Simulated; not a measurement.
# CsYbCl3 (Pm-3m): a soft mode frozen in, part 2 of 3

Wanted: the energy along a soft mode of CsYbCl3 (Pm-3m) and the structure at the end.

DFT PBEsol+U, scalar-relativistic, plane waves, PAW.

So far, highest frequency on the path or at a solved wavevector (cm⁻¹): step 2 (response at finite wavevector) 276. Also lowest frequency on the path (cm⁻¹): step 2 -30.1.

### Step 5. Energy along the mode, all amplitudes (two of the runs are shown above)

An imaginary frequency means negative curvature, so the energy should fall and then rise again as anharmonic terms take over.

Numbers from this step:

| Item | Value |
| --- | --- |
| depth at the lowest point sampled | 0.988 meV/atom |
| largest atomic shift at that point | 0.22 Å |

Energy from the parent against largest atomic shift:

| largest atomic shift (Å) | energy from the parent (meV/atom) |
| --- | --- |
| 0.000 | 0 |
| 0.040 | -0.055 |
| 0.080 | -0.212 |
| 0.140 | -0.571 |
| 0.220 | -0.988 |
| 0.320 | -0.417 |
| 0.450 | 5.33 |

Displacement at unit largest shift by atom:

| atom | x (Å) | y (Å) | z (Å) | size |
| --- | --- | --- | --- | --- |
| Cs1 | 0.000 | 0.000 | 0.000 | 0.000 |
| Cs2 | 0.000 | 0.000 | 0.000 | 0.000 |
| Yb3 | 0.000 | 0.000 | 0.000 | 0.000 |
| Yb4 | 0.000 | 0.000 | 0.000 | 0.000 |
| Cl5 | -0.707 | -0.707 | 0.000 | 1.000 |
| Cl6 | 0.707 | 0.707 | 0.000 | 1.000 |
| Cl7 | 0.707 | 0.000 | 0.707 | 1.000 |
| Cl8 | -0.707 | 0.000 | -0.707 | 1.000 |
| Cl9 | 0.000 | -0.707 | 0.707 | 1.000 |
| Cl10 | 0.000 | 0.707 | -0.707 | 1.000 |

The lowest of the steps tried is at 0.22 Å, 0.988 meV/atom below the parent; the bottom of the well need not coincide with a step.

### Step 6. Relaxing from the distorted cell

Starting from the lowest point found, all atoms and the cell are let go, so that strain and other modes of the same symmetry can join in.

Contents of input.yaml:

```yaml
crystal:
  lattice:
    - [5.3753260302, 5.3753260302, 0.0]
    - [5.3753260302, 0.0, 5.3753260302]
    - [5.3753260302, 0.0, -5.3753260302]
  atoms:
    - { symbol: Cs, position: [0.0, 0.5, 0.5] }
    - { symbol: Cs, position: [0.0, 0.0, 1.0] }
    - { symbol: Yb, position: [0.5, 0.25, 0.75] }
    - { symbol: Yb, position: [0.5, 0.75, 0.25] }
    - { symbol: Cl, position: [0.4710597104, 0.5, 0.5] }
    - { symbol: Cl, position: [0.5289402896, 0.0, 0.0] }
    - { symbol: Cl, position: [0.0, 0.0289402896, 0.5] }
    - { symbol: Cl, position: [0.0, 0.4710597104, 0.0] }
    - { symbol: Cl, position: [0.4710597104, 0.5289402896, 0.0] }
    - { symbol: Cl, position: [0.5289402896, -0.0289402896, 0.5] }
kpoints:
  mp_grid: { grid: [4, 4, 4] }
hamiltonian:
  xc: pbesol
  hubbard: { sites: [{ species: Yb, l: f, u_eff: 6.0 }] }
scf:
  occupations: { method: fixed }
output:
  forces: true
  stress: true
  eigenvalues: true
relax:
  adjacent_minimum: "off"
  f_tol: 0.002
  max_steps: 120
  cell: { stress_tol: 0.03 }
```

Command:

```sh
$ dft run input.yaml --threads 8 --pin off --max-ram 14336MiB --backend cpu --events-out ev --progress --plain --runs-dir out
```

Numbers of over 12 decimals in the logs are rounded to 6 here.

Output:

```text
[...]
Crystal: 10 atoms, lattice volume = 310.631 Å³
Basis set: ecut = 420 eV, 5985 PW (Γ), exchange–correlation on 108×108×108 points (8 copies of the dense FFT grid, shifted against one another)
Bands: 65, of which v1, the nominal top of the filled ones, is band 54 counted from 1 (53 counted from 0)
Symmetry: 12 space group operations
[...]
k-points: 13 of 64
[...]
SCF iter   1: F=—  HF=-44914.072961 eV  |F-HF|=—  |Δ(HF+E_count)|=         —  Δρ=4.06e-2  dr2=7.04e0  ethr=3.10e-3  ⟨swp⟩=7.2  Hψ=2861  notcnv=0  defer=76
[...]
SCF iter   9: F=-44911.286127 eV  HF=-44911.286127 eV  |F-HF|=6.78e-8  |Δ(HF+E_count)|=   9.34e-7  Δρ=3.87e-6  dr2=6.05e-8  ethr=9.26e-11  ⟨swp⟩=18.6  Hψ=7602  notcnv=0
SCF 1 converged in 9 iterations: F = -44911.286127 eV  dr2 = 6.05e-8
[...]
relax step   1: F+E_penalty+E_count = -44911.28612744 eV  Δ(F+E_penalty+E_count) = +0.000e0 eV  max|allowed force component| = 2.998e-3 eV/Å  Δτ_max = 0.0000 Å  P = -0.077 GPa  Ω = 310.631 Å³  (9 SCF iters, dr2 threshold 1.00e-7 eV, accepted)
Crystal: 10 atoms, lattice volume = 309.980 Å³
[...]
iter 1 solved again at ethr=1.02e-7 eV; its pass at ethr=3.10e-3 eV (dr2=1.10e-4 eV) is discarded
[...]
SCF iter   6: F=-44911.286975 eV  HF=-44911.286975 eV  |F-HF|=3.09e-9  |Δ(HF+E_count)|=   4.86e-8  Δρ=1.36e-6  dr2=8.47e-9  ethr=7.18e-11  ⟨swp⟩=14.9  Hψ=5923  notcnv=0
SCF 2 converged in 6 iterations: F = -44911.286975 eV  dr2 = 8.47e-9
relax step   2: F+E_penalty+E_count = -44911.28697470 eV  Δ(F+E_penalty+E_count) = -8.473e-4 eV  max|allowed force component| = 3.647e-3 eV/Å  Δτ_max = 0.0027 Å  P = -0.023 GPa  Ω = 309.980 Å³  energy of the carried Pulay correction = +8.502e-5 eV  (6 SCF iters, dr2 threshold 7.75e-8 eV, accepted)
Crystal: 10 atoms, lattice volume = 309.348 Å³
Basis set: ecut = 420 eV, 6015 PW (Γ), exchange–correlation on 108×108×108 points (8 copies of the dense FFT grid, shifted against one another)
[...]
SCF iter   7: F=-44911.287733 eV  HF=-44911.287733 eV  |F-HF|=3.93e-10  |Δ(HF+E_count)|=   1.34e-8  Δρ=4.97e-7  dr2=9.50e-10  ethr=1.58e-11  ⟨swp⟩=18.1  Hψ=6686  notcnv=0
SCF 3 converged in 7 iterations: F = -44911.287733 eV  dr2 = 9.50e-10
relax step   3: F+E_penalty+E_count = -44911.28773348 eV  Δ(F+E_penalty+E_count) = -7.588e-4 eV  max|allowed force component| = 3.534e-3 eV/Å  Δτ_max = 0.0120 Å  P = +0.023 GPa  Ω = 309.348 Å³  energy of the carried Pulay correction = +1.676e-4 eV  (7 SCF iters, dr2 threshold 1.71e-8 eV, accepted)
[...]
relax step   4: F+E_penalty+E_count = -44911.28807915 eV  Δ(F+E_penalty+E_count) = -3.457e-4 eV  max|allowed force component| = 9.790e-4 eV/Å  Δτ_max = 0.0175 Å  P = +0.003 GPa  Ω = 309.418 Å³  energy of the carried Pulay correction = +1.584e-4 eV  (8 SCF iters, dr2 threshold 7.80e-10 eV, accepted)
[...]
relax step   5: F+E_penalty+E_count = -44911.28811250 eV  Δ(F+E_penalty+E_count) = -3.335e-5 eV  max|allowed force component| = 1.698e-4 eV/Å  Δτ_max = 0.0076 Å  P = -0.001 GPa  Ω = 309.401 Å³  energy of the carried Pulay correction = +1.608e-4 eV  (9 SCF iters, accepted)
[...]
SCF iter   1: F=—  HF=-44911.288080 eV  |F-HF|=—  |Δ(HF+E_count)|=         —  Δρ=6.94e-6  dr2=2.29e-8  ethr=4.26e-7  ⟨swp⟩=3.7  Hψ=5291  notcnv=0  defer=115
eigensolver tolerance schedule: the retry pair's looser diagonalisation over-reported the residual by 20090.35 of it (diagonalisation noise at an unbounded share of the residual, at the tolerance the schedule requests for it); recorded, not acted on — ethr = c·dr2/N_el stays at c = 1.0e-1
[...]
SCF iter   2: F=—  HF=-44911.287955 eV  |F-HF|=—  |Δ(HF+E_count)|=   1.25e-4  Δρ=4.32e-6  dr2=2.16e-8  ethr=2.12e-11  ⟨swp⟩=4.0  Hψ=2692  notcnv=0  defer=110
[...]
SCF iter   6: F=-44911.287956 eV  HF=-44911.287956 eV  |F-HF|=5.82e-11  |Δ(HF+E_count)|=  2.91e-10  Δρ=5.80e-8  dr2=8.22e-12  ethr=1.00e-12  ⟨swp⟩=20.5  Hψ=6647  notcnv=0
SCF 6 converged in 6 iterations: F = -44911.287956 eV  dr2 = 8.22e-12
relax step   6: F+E_penalty+E_count = -44911.28795588 eV  Δ(F+E_penalty+E_count) = +1.566e-4 eV  max|allowed force component| = 1.707e-4 eV/Å  Δτ_max = 0.0000 Å  P = -0.002 GPa  Ω = 309.401 Å³  stress off target by 2.22e-3 GPa  SCF on the basis re-selected at this cell (its energy is not comparable with the rows above)  (6 SCF iters)
basis re-selected at this cell: Δ(F+E_penalty+E_count) = +1.566e-4 eV, ΔP = -0.000 GPa vs the last step (what re-selecting the basis moved, of the pressure what is left beyond the Pulay correction that the steps carried, after the strain that the cell walked since its last selection, with what the two solves' SCF thresholds leave and, on support functions, any second-order correction that the steps lacked; it is no m [...]
SCF converged after 6 iterations
Free energy (F): -44911.287956 eV
[...]
Internal energy: -44911.287956 eV  (E = F + TS)
E sigma→0 (E₀):  -44911.287956 eV
Fermi energy:    5.235362 eV
[...]
--- Forces (eV/Å), atoms counted from 1 ---
  atom   1  Cs    -0.00000000     0.00000000    -0.00000000
  atom   2  Cs     0.00000000    -0.00000000     0.00000000
  atom   3  Yb    -0.00000000    -0.00000000    -0.00000000
  atom   4  Yb     0.00000000     0.00000000     0.00000000
  atom   5  Cl     0.00017066     0.00017066     0.00000000
  atom   6  Cl    -0.00017066    -0.00017066     0.00000000
  atom   7  Cl    -0.00017066    -0.00000000    -0.00017066
  atom   8  Cl     0.00017066     0.00000000     0.00017066
  atom   9  Cl    -0.00000000     0.00017066    -0.00017066
  atom  10  Cl     0.00000000    -0.00017066     0.00017066
  max |Σ_I F_I| component: 1.27e-18 eV/Å
--- Stress (GPa, compression-positive) ---
       -0.001676       0.000270       0.000270
        0.000270      -0.001676      -0.000270
        0.000270      -0.000270      -0.001676
  P = ⅓ Tr σ = -0.0017 GPa (-0.017 kbar)
--- Band table (eV; the first three rows and the last of 13) ---
  k-point 0: bands = [... 50 lower, 5.0803, 5.2247, 5.2247, 5.2354, 8.3524, 8.8779, 8.8779, 8.8824, ... 7 higher]
  k-point 1: bands = [... 50 lower, 5.0688, 5.1549, 5.1761, 5.1761, 8.9230, 9.2174, 9.2174, 9.3322, ... 7 higher]
  k-point 2: bands = [... 50 lower, 5.0856, 5.0856, 5.0856, 5.0856, 9.7257, 9.7257, 9.9155, 9.9155, ... 7 higher]
  k-point 12: bands = [... 50 lower, 5.1101, 5.1101, 5.1260, 5.1260, 9.7716, 9.7716, 10.2968, 10.2968, ... 7 higher]
Occupation matrices written to <dir>
--- Relaxed structure (5 steps of the walk, 5 accepted, 1 SCFs on fresh bases) ---
  F+E_penalty+E_count = -44911.28795588 eV   max|allowed force component| = 1.707e-4 eV/Å   (the final SCF, on the basis selected at the relaxed cell)
  cell:  # Å, volume = 309.4005 Å³
    - [5.386840, 5.386840, 0.0]
    - [5.386840, 0.0, 5.386840]
    - [5.349730, 0.037110, -5.349730]
  atoms:
    - { symbol: Cs, position: [-1.3044307387716225e-19, 0.5, 0.500000] }
    - { symbol: Cs, position: [0.0, 5.551115123125783e-17, 1.000000] }
    - { symbol: Yb, position: [0.5, 0.25, 0.750000] }
    - { symbol: Yb, position: [0.5, 0.75, 0.250000] }
    - { symbol: Cl, position: [0.465815, 0.500000, 0.5] }
    - { symbol: Cl, position: [0.534185, -2.268048515311062e-19, 2.2997342009513222e-19] }
    - { symbol: Cl, position: [0.0, 0.034185, 0.5] }
    - { symbol: Cl, position: [2.168404344971009e-19, 0.465815, 0.0] }
    - { symbol: Cl, position: [0.465815, 0.534185, 1.1102230246251565e-16] }
    - { symbol: Cl, position: [0.534185, -0.034185, 0.500000] }
```

The job ended after 14 s (8 threads of Intel Xeon Platinum 8559C (Emerald Rapids), shared host; peak memory 1.5 GiB; 99 s of CPU time).

The steps of the relaxation:

| step | energy less that of the first step (eV) | largest force component (eV/Å) | pressure (GPa) | volume (Å³) |
| --- | --- | --- | --- | --- |
| 1 | 0.0000 | 0.0030 | -0.08 | 310.63 |
| 2 | -0.0008 | 0.0036 | -0.02 | 309.98 |
| 3 | -0.0016 | 0.0035 | 0.02 | 309.35 |
| 4 | -0.0020 | 0.0010 | 0.00 | 309.42 |
| 5 | -0.0020 | 0.0002 | 0.00 | 309.40 |
| 6* | -0.0018 | 0.0002 | 0.00 | 309.40 |

Relaxation steps marked * repeat the geometry before them on a plane-wave basis chosen anew for their cell, so energy and pressure can jump there.

The run keeps the 12 symmetry operations that it works with, so distortions that break them were not tested.

| conventional cell, symmetrised | before | after | change |
| --- | --- | --- | --- |
| a (Å) | 7.602 | 7.618 | +0.2 % |
| b (Å) | 7.602 | 7.618 | +0.2 % |
| c (Å) | 18.621 | 18.468 | -0.8 % |
| volume (Å³/atom) | 31.06 | 30.94 | -0.4 % |

The atoms that moved most (Å, as changes of fractional coordinates times the final cell):

| atom | dx | dy | dz | length |
| --- | --- | --- | --- | --- |
| Cl10 | 0.000 | 0.028 | -0.028 | 0.040 |
| Cl8 | -0.028 | 0.000 | -0.028 | 0.040 |
| Cl7 | 0.028 | 0.000 | 0.028 | 0.040 |
| Cl6 | 0.028 | 0.028 | 0.000 | 0.040 |
| Cl5 | -0.028 | -0.028 | 0.000 | 0.040 |
| Cl9 | 0.000 | -0.028 | 0.028 | 0.040 |

The relaxed structure:

```cif
data_structure
_symmetry_space_group_name_H-M 'P 1'
_symmetry_Int_Tables_number 1
_cell_length_a 7.6181
_cell_length_b 7.6181
_cell_length_c 7.5658
_cell_angle_alpha 90.000
_cell_angle_beta 59.771
_cell_angle_gamma 60.000
_cell_volume 309.40
loop_
_atom_site_label
_atom_site_type_symbol
_atom_site_fract_x
_atom_site_fract_y
_atom_site_fract_z
_atom_site_occupancy
Cs1 Cs 0.00000 0.50000 0.50000 1
Cs2 Cs 0.00000 0.00000 0.00000 1
Yb3 Yb 0.50000 0.25000 0.75000 1
Yb4 Yb 0.50000 0.75000 0.25000 1
Cl5 Cl 0.46581 0.50000 0.50000 1
Cl6 Cl 0.53419 0.00000 0.00000 1
Cl7 Cl 0.00000 0.03419 0.50000 1
Cl8 Cl 0.00000 0.46581 0.00000 1
Cl9 Cl 0.46581 0.53419 0.00000 1
Cl10 Cl 0.53419 0.96581 0.50000 1
```

Numbers from this step:

| Property | Result |
| --- | --- |
| pressure | -0.001676 GPa |
| gap on the k-mesh | 3.117 eV |
| volume per atom | 30.94 Å³ |

The distorted start has space group R-3c; the relaxation ends in R-3c.

### Step 7. The new phase in its own primitive cell

The relaxed structure is symmetrised, reduced to its primitive cell and relaxed tightly, as its phonons need.

Contents of input.yaml:

```yaml
crystal:
  lattice:
    - [3.809070873, 2.1991680939, 6.1559104954]
    - [-3.809070873, 2.1991680939, 6.1559104954]
    - [0.0, -4.3983361878, 6.1559104954]
  atoms:
    - { symbol: Cs, position: [0.25, 0.25, 0.25] }
    - { symbol: Cs, position: [0.75, 0.75, 0.75] }
    - { symbol: Yb, position: [0.5, 0.5, 0.5] }
    - { symbol: Yb, position: [0.0, 0.0, 0.0] }
    - { symbol: Cl, position: [0.7158149616, 0.25, 0.7841850384] }
    - { symbol: Cl, position: [0.2841850384, 0.75, 0.2158149616] }
    - { symbol: Cl, position: [0.7841850384, 0.7158149616, 0.25] }
    - { symbol: Cl, position: [0.2158149616, 0.2841850384, 0.75] }
    - { symbol: Cl, position: [0.75, 0.2158149616, 0.2841850384] }
    - { symbol: Cl, position: [0.25, 0.7841850384, 0.7158149616] }
kpoints:
  mp_grid: { grid: [3, 3, 3] }
hamiltonian:
  xc: pbesol
  hubbard: { sites: [{ species: Yb, l: f, u_eff: 6.0 }] }
scf:
  occupations: { method: fixed }
output:
  forces: true
  stress: true
  eigenvalues: true
relax:
  adjacent_minimum: "off"
  f_tol: 0.001
  max_steps: 60
  cell: { stress_tol: 0.01 }
```

Output:

```text
[...]
Crystal: 10 atoms, lattice volume = 309.401 Å³
Basis set: ecut = 420 eV, 6021 PW (Γ), exchange–correlation on 108×108×108 points (8 copies of the dense FFT grid, shifted against one another)
Bands: 65, of which v1, the nominal top of the filled ones, is band 54 counted from 1 (53 counted from 0)
Symmetry: 12 space group operations
[...]
k-points: 6 of 27
[...]
- { symbol: Yb, position: [0.500000, 0.500000, 0.500000] }
    - { symbol: Yb, position: [0.0, 0.0, 0.0] }
    - { symbol: Cl, position: [0.715815, 0.250000, 0.784185] }
    - { symbol: Cl, position: [0.284185, 0.750000, 0.215815] }
    - { symbol: Cl, position: [0.784185, 0.715815, 0.250000] }
    - { symbol: Cl, position: [0.215815, 0.284185, 0.750000] }
    - { symbol: Cl, position: [0.750000, 0.215815, 0.284185] }
    - { symbol: Cl, position: [0.250000, 0.784185, 0.715815] }
[key lines of the parts left out:]
SCF converged after 8 iterations
Free energy (F): -44911.287377 eV
Fermi energy:    5.235511 eV
P = ⅓ Tr σ = 0.0001 GPa (0.001 kbar)
```

Run time: 3.3 s. Hardware: 8 threads; peak memory 1.1 GiB.

Little changed from the start: no atom moved by 0.005 Å and no cell edge by 0.1 %.

Numbers from this step:

* pressure: 6.63e-5 GPa
* direct gap on mesh: 3.117 eV

The largest force component left is 0.10 meV/Å and the pressure is 0.000 GPa, within the tolerances set. The cell now holds 30.94 Å³/atom.

[end of part 2 of 3]

[Logs are printed without paths, hosts, clocks, repeated set-up lines and the standing remarks that a program may print on its own settings, such as how far it seeks lower states.]

[Hosts, paths, dates, database ids (printed as entryN), source tags and the programs' standing remarks are cut or masked in the printed files.]
